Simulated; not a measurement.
# The vacancy V_N in GaN (P6_3mc) at charge +2

Aim: the structure, spin and electronic states of V_N in GaN (P6_3mc) with charge +2. The model is a cell of 128 host atoms with 1 N taken out.

Method: plane-wave PAW DFT, r2SCAN; relaxation and single points of a defect supercell at fixed charge in a uniform background.

## Step 1: Set-up

The cell holds 127 atoms: 64 Ga and 63 N. Cell: a = 15.136 Å, b = 15.136 Å, c = 12.166 Å, α = 125.7°, β = 125.7°, γ = 93.5°. It derives from GaN (space group P6_3mc). Nearest the centre at fractional (0.552, 0.386, 0.500): Ga116 at 1.95 Å, Ga8 at 1.95 Å, Ga86 at 1.95 Å, Ga20 at 1.95 Å, N126 at 3.18 Å, N78 at 3.18 Å, N95 at 3.18 Å, N93 at 3.18 Å. The cell carries charge +2.

Screening for the image-charge correction: ε∞ = (5.83, 5.83, 6.02), ε0 = (10.10, 10.10, 11.19), computed on the host (DFPT, PBEsol, on the r2SCAN cell), and a cell off the functional's own equilibrium shifts the ionic part.

The cell's shortest repeat is 12.2 Å.

The total moment is held at 1 μB.

## Step 2: Relaxation, r2SCAN

Each atom starts 0.05 Å or so off its site in a random direction: a symmetric start keeps its symmetry, and would miss off-centre moves and Jahn–Teller distortions. Forces are taken at the zone centre alone. The cell holds 2 electrons fewer than the neutral one, with a uniform background that keeps it neutral on the whole. The electron count is odd, so at least one spin is unpaired; this run locks the moment at 1 μB.

The input, qp2_M1.relax/input.yaml:

```yaml
crystal:
  lattice:
    - [-4.77490891, 2.75679494, 5.18383173]
    - [4.77490891, -2.75679494, 5.18383173]
    - [1.5916363, 2.75679494, -5.18383173]
  atoms:
    - { symbol: Ga, position: [0.41621978, 0.08288645, 0.0] }
    - { symbol: Ga, position: [0.41621978, 0.58288645, 0.5] }
    - { symbol: Ga, position: [0.91621978, 0.08288645, 0.5] }
    - { symbol: Ga, position: [0.91621978, 0.58288645, 0.0] }
    - { symbol: Ga, position: [0.33288645, 0.16621978, 0.5] }
    - { symbol: Ga, position: [0.33288645, 0.66621978, 0.0] }
    - { symbol: Ga, position: [0.83288645, 0.16621978, 0.0] }
    - { symbol: Ga, position: [0.83288645, 0.66621978, 0.5] }
    - { symbol: "N", position: [0.10461355, 0.27128022, 0.5] }
    - { symbol: "N", position: [0.10461355, 0.77128022, 0.0] }
    - { symbol: "N", position: [0.60461355, 0.27128022, 0.0] }
    - { symbol: "N", position: [0.60461355, 0.77128022, 0.5] }
    - { symbol: "N", position: [0.02128022, 0.35461355, 0.0] }
    - { symbol: "N", position: [0.02128022, 0.85461355, 0.5] }
    - { symbol: "N", position: [0.52128022, 0.35461355, 0.5] }
    - { symbol: "N", position: [0.52128022, 0.85461355, 0.0] }
  supercell: [2, 2, 2]
  defects: [{ vacancy: 89 }]
total_charge: 2
basis:
  ecutwfc: 500
  xc_grid: 2
hamiltonian:
  xc: r2scan
  pseudopotentials: { kind: paw, paw: { folder: soft_1 } }
kpoints:
  mp_grid: { grid: [1, 1, 1] }
magnetization:
  spin_polarized: true
  initial_magnetization: 1
  spin_locking: { lock_magnetization: hard }
scf:
  occupations: { method: fixed }
  max_iter: 80
output:
  forces: true
  charged_corrections: { epsilon: [5.83, 5.83, 6.02], static_epsilon: [10.1, 10.1, 11.19] }
relax:
  f_tol: 0.02
  max_steps: 80
  random_displacement: { amplitude: 0.05, seed: 7931 }
checkpoint:
  write: "../qp2_M1.relax.run"
  compress: false
  write_wavefunctions: true
  write_every: 100000
```

The run is started by

```bash
$ dft run input.yaml --threads 32 --pin off --max-ram 56524MiB --backend cuda --events-out ev --progress --plain --runs-dir out --max-vram 78GiB
```

Output:

```text
Warning: This run holds its total moment fixed (magnetization.spin_locking.lock_magnetization: hard) and mixes its density by anderson or broyden (scf.mixing.algorithm, typed or taken by auto). Slabs  [...]
Engine: dft, aarch64-unknown-linux-gnu
[...]
Pseudopotential: Ga, paw, valence charge 13, recommended cutoff 500 eV (meta_gga), soft_1/Ga.paw
Pseudopotential: N, paw, valence charge 5, recommended cutoff 500 eV (meta_gga), soft_1/N.paw
Functional definition: r2SCAN
[...]
Crystal: 127 atoms, lattice volume = 1455.724 Å³
Basis set: ecut = 500 eV, 36923 PW (Γ), exchange–correlation on 240×240×180 points (8 copies of the dense FFT grid, shifted against one another)
Bands: 700, of which v1, the nominal top of the filled ones, is band 573 counted from 1 (572 counted from 0)
[...]
k-points: 1
[...]
SCF iter  13: F=-266916.418779 eV  HF=-266916.418779 eV  |F-HF|=6.07e-8  |Δ(HF+E_count)|=   1.41e-5  Δρ=7.25e-6 (↑7.25e-6 ↓7.11e-6)  dr2=1.86e-6  dr2_τ=2.13e-8  dr2_m=8.62e-8  M=1.000 μB ∫|m|=1.304 μB [...]
SCF 1 converged in 13 iterations: F = -266916.418779 eV  dr2 = 1.86e-6
[...]
relax step   1: F+E_penalty+E_count = -266916.41877933 eV  Δ(F+E_penalty+E_count) = +0.000e0 eV  max|allowed force component| = 1.689e0 eV/Å  Δτ_max = 0.0000 Å  (13 SCF iters, dr2 threshold 1.00e-5 eV [...]
[...]
SCF 2 converged in 8 iterations: F = -266918.622417 eV  dr2 = 1.82e-5
[...]
SCF 5 converged in 11 iterations: F = -266919.488845 eV  dr2 = 9.83e-9
relax step   5: F+E_penalty+E_count = -266919.48884468 eV  Δ(F+E_penalty+E_count) = -2.279e-3 eV  max|allowed force component| = 1.845e-2 eV/Å  Δτ_max = 0.0141 Å  (11 SCF iters, accepted)
[...]
SCF 6 converged in 2 iterations: F = -266919.488845 eV  dr2 = 5.81e-9
[...]
SCF converged after 2 iterations
[...]
```

Run time: 14 s. Hardware: 1 × NVIDIA GB200 with 32 threads of Arm Neoverse V2, shared host; peak memory 3.4 GiB; 50 s of CPU time.

The steps of the relaxation:

| step | energy less that of the first step (eV) | largest force component (eV/Å) |
| --- | --- | --- |
| 1 | 0.0000 | 1.6893 |
| 2 | -2.2036 | 0.9632 |
| 3 | -3.0678 | 0.0479 |
| 4 | -3.0678 | 0.0475 |
| 5 | -3.0701 | 0.0184 |

The atoms that moved most (Å, from the sites as typed, ahead of the random displacement, the mean shift of all atoms taken out):

| atom | dx | dy | dz | length |
| --- | --- | --- | --- | --- |
| Ga20 | 0.002 | -0.001 | -0.048 | 0.048 |
| N120 | -0.020 | -0.002 | -0.003 | 0.020 |
| N12 | -0.008 | 0.017 | -0.003 | 0.019 |
| N95 | 0.012 | -0.006 | -0.013 | 0.019 |
| Ga86 | -0.014 | 0.009 | 0.007 | 0.018 |
| N92 | 0.007 | -0.003 | 0.016 | 0.018 |
| N126 | -0.011 | -0.005 | -0.012 | 0.017 |
| N11 | 0.001 | 0.017 | -0.002 | 0.017 |

The largest force component ends at 0.0184 eV/Å, within the tolerance of 0.02 eV/Å. The energy fell by 3.07 eV, counted from the randomly displaced start.

Neighbours of the ideal centre at the end:

| atom | distance (Å) |
| --- | --- |
| Ga116 | 1.953 |
| Ga8 | 1.953 |
| Ga86 | 1.968 |
| Ga20 | 2.002 |
| N78 | 3.159 |
| N126 | 3.159 |
| N120 | 3.160 |
| N12 | 3.160 |
| N95 | 3.161 |
| N15 | 3.161 |
| N93 | 3.163 |
| N92 | 3.163 |
| N11 | 3.167 |
| N106 | 3.169 |
| N73 | 3.171 |
| N91 | 3.173 |

## Step 3: Single point

The energy is taken again at one point at (¼, ¼, ¼), on the same structure. This run also reports how far each state near the gap is spread, and the spin density at the nuclei.

The sampling is now one point at (¼, ¼, ¼).

The input, qp2_M1.point/input.yaml:

```yaml
crystal:
  checkpoint: "../qp2_M1.relax.run"
  host: checkpoint
total_charge: 2
basis:
  ecutwfc: 500
  xc_grid: 2
hamiltonian:
  xc: r2scan
  pseudopotentials: { kind: paw, paw: { folder: soft_1 } }
kpoints:
  mp_grid: { grid: [1, 1, 1], shift: [0.25, 0.25, 0.25] }
magnetization:
  spin_polarized: true
  initial_magnetization: 1
  spin_locking: { lock_magnetization: hard }
scf:
  occupations: { method: fermi_dirac, width: 0.01 }
  max_iter: 80
output:
  forces: true
  eigenvalues: true
  charged_corrections:
    epsilon: [5.83, 5.83, 6.02]
    static_epsilon: [10.1, 10.1, 11.19]
    defect_position: [0.552307, 0.38564, 0.5]
  eigenstates: { localisation: true }
  populations: true
  efg: {}
  band_densities: [{ bands: [v1, v1] }, { bands: [c1, c1] }]
  write_density: true
  write_potential: true
  volumetric_format: npy
checkpoint:
  read: "../qp2_M1.relax.run"
  write: "../qp2_M1.point.run"
  compress: false
  write_wavefunctions: false
  write_every: 100000
```

Output:

```text
[...]
crystal.checkpoint: the structure is that of <dir>, a `relax` run, at its step 5: its result, under r2scan at a charge of 2 e; 127 atoms read, 0 with a starting moment; crystal.structure_sha256 for th [...]
[...]
Crystal: 127 atoms, lattice volume = 1455.724 Å³
Basis set: ecut = 500 eV, 36923 PW (Γ), exchange–correlation on 240×240×180 points (8 copies of the dense FFT grid, shifted against one another)
Bands: 700, of which v1, the nominal top of the filled ones, is band 573 counted from 1 (572 counted from 0)
[...]
k-points: 1
[...]
SCF iter   1: F=—  HF=-266921.688371 eV  |F-HF|=—  |Δ(HF+E_count)|=         —  Δρ=3.04e-3 (↑1.18e-3 ↓3.04e-3)  dr2=6.92e-1  dr2_τ=2.29e-3  dr2_m=3.39e-2  M=1.000 μB ∫|m|=1.342 μB  β_m=1.20  ethr=6.03e [...]
[...]
SCF 1 converged in 14 iterations: F = -266921.662311 eV  dr2 = 8.09e-8
[...]
SCF converged after 14 iterations
[...]
--- Löwdin populations: 127 sites ---
[...]
spilling = 0.001693 (of n_electrons = 1145.000000)
--- Band densities, each state counted as filled ---
[...]
```

Run time: 14 s. Hardware: 1 × NVIDIA GB200 with 32 threads; peak memory 3.1 GiB.

Under r2SCAN at one point at (¼, ¼, ¼) the largest force component on this structure is 0.55 eV/Å, so it isn't at rest in these settings.

States next to the filling edge at the first k-point, on the run's own zero (eigenstates.tsv). The participation number counts the atoms that a state is spread over, of 127; bands count from 0.

| spin | band | energy (eV) | occupation | participation | largest share on | share |
| --- | --- | --- | --- | --- | --- | --- |
| down | 567 | 8.904 | 1.00 | 56.8 | N63 | 0.03 |
| down | 568 | 9.048 | 1.00 | 64.1 | N58 | 0.04 |
| down | 569 | 9.094 | 1.00 | 73.9 | N125 | 0.02 |
| down | 570 | 9.158 | 1.00 | 49.5 | N122 | 0.04 |
| down | 571 | 9.256 | 0.57 | 21.5 | Ga8 | 0.10 |
| down | 572 | 9.262 | 0.43 | 53.8 | N121 | 0.03 |
| down | 573 | 12.264 | 0.00 | 13.8 | Ga86 | 0.22 |
| down | 574 | 12.435 | 0.00 | 10.5 | Ga20 | 0.27 |
| down | 575 | 12.570 | 0.00 | 10.0 | Ga8 | 0.20 |
| down | 576 | 13.272 | 0.00 | 96.0 | Ga86 | 0.04 |
| down | 577 | 13.295 | 0.00 | 96.4 | Ga86 | 0.03 |
| up | 567 | 8.845 | 1.00 | 59.5 | N63 | 0.03 |
| up | 568 | 9.020 | 1.00 | 49.0 | Ga116 | 0.06 |
| up | 569 | 9.047 | 1.00 | 71.1 | N58 | 0.03 |
| up | 570 | 9.101 | 1.00 | 76.3 | N90 | 0.02 |
| up | 571 | 9.133 | 1.00 | 48.3 | N122 | 0.04 |
| up | 572 | 9.198 | 1.00 | 55.8 | N121 | 0.03 |
| up | 573 | 12.197 | 0.00 | 12.9 | Ga86 | 0.22 |
| up | 574 | 12.355 | 0.00 | 10.0 | Ga20 | 0.27 |
| up | 575 | 12.476 | 0.00 | 9.7 | Ga8 | 0.20 |
| up | 576 | 13.248 | 0.00 | 97.4 | Ga86 | 0.04 |
| up | 577 | 13.269 | 0.00 | 99.7 | Ga8 | 0.02 |

The atoms' spheres hold 0.76 of the 1 μB, none over 0.03 μB.

Contact couplings A = (2/3) μ0 ge μB gN μN ρs / (2S h), for each element's most abundant magnetic isotope:

| atom | isotope | distance from the centre (Å) | contact spin density (e/Å³) | A (MHz) |
| --- | --- | --- | --- | --- |
| Ga86 | 69Ga | 1.97 | -0.185 | -29.4 |
| Ga88 | 69Ga | 4.91 | -0.180 | -28.7 |
| Ga69 | 69Ga | 4.91 | -0.180 | -28.7 |
| Ga53 | 69Ga | 7.59 | -0.146 | -23.3 |
| Ga72 | 69Ga | 7.59 | -0.146 | -23.2 |
| Ga40 | 69Ga | 6.66 | -0.145 | -23.1 |
| Ga85 | 69Ga | 6.66 | -0.145 | -23.1 |
| Ga112 | 69Ga | 3.24 | 0.143 | 22.8 |
| Ga101 | 69Ga | 4.90 | -0.139 | -22.2 |
| Ga6 | 69Ga | 4.90 | -0.139 | -22.2 |

From the caveats of place-levels on the r2SCAN run of this state at one point at (¼, ¼, ¼), each cut to its opening words:

- charge +2 (1 μB): how wide its charge is, is not read beside other atoms or cores, and a band state would take no correction
- charge +2 (1 μB): a band-filling correction moves a carrier to the host's band edge, which changes its energy by -0.561 eV
- charge +2 (1 μB): the host's ions (past the first shell or, of a walk that freed a part, those that it held) aren't shown at rest: they stand up to 0.019 Å off their sites, 0.30 [...]
- charge +2 (1 μB): flagged: stability check not made

## Step 4: Summary of results

```
charge                                                                 : +2
total moment                                                           : 1.00 μB, locked in the input
energy gained in the first finished relaxation of this state as set up : 3.07 eV, from the randomly displaced start
largest displacement from the ideal sites                              : 0.05 Å
atoms nearest to the centre                                            : Ga 1.95, Ga 1.95, Ga 1.97, Ga 2.00, N 3.16, N 3.16, N 3.16, N 3.16, N 3.16, N 3.16, N 3.16, N 3.16, N 3.17, N 3.17 Å
states at the filling edge                                             : filled in part
```

In words: At charge +2 the cell relaxes by 3.07 eV from its start (a figure that depends in part on that start) in its first finished relaxation; after the last one (r2SCAN) atoms stand up to 0.05 Å from the ideal sites. place-levels (r2SCAN) holds charge +2 at 1 μB, and puts (+3/+2) at 0.00 eV (with band filling) and (+2/+1) at 0.00 eV (with band filling) above the valence top, with a gap of 2.35 eV. The energy fell by 3.070 eV from the randomly displaced start; against the sites as typed, Ga20 ends farthest off, by 0.05 Å, once the mean shift is taken out. Against a neutral run at the same places, place-levels reads the difference in charge as wide (1.63 Å where it is widest against the cell, wide from 1.10 Å); the carrier so read can be that of either run. Under r2SCAN at one point at (¼, ¼, ¼), some levels at the filling edge are filled in part, under a smearing of 0.01 eV. Under r2SCAN at one point at (¼, ¼, ¼), the place-levels run that reads this state adds a band-filling term of -0.56 eV, which it does where it finds carriers beyond a band edge of the host. Under r2SCAN the spin or a carrier reads as spread out; as far as it is, those hyperfine couplings shrink as the cell grows and aren't those of a centre alone. Keep in mind: one k-point off the zone centre stands for the whole zone; r2SCAN makes the gap too small and tends to spread out bound carriers; force components of up to 0.55 eV/Å remain in a run at the final settings.

[Logs are printed without paths, hosts, clocks, repeated set-up lines and the standing remarks that a program may print on its own settings, such as how far it seeks lower states.]

[Hosts, paths, dates, database ids (printed as entryN), source tags and the programs' standing remarks are cut or masked in the printed files.]

[A defect's name tells the site on which it was built; relaxed atoms can leave that site.]

[For some hosts the program warned that the k-mesh of the response run may be too coarse for force constants and the static dielectric constant; such warnings are not shown here.]
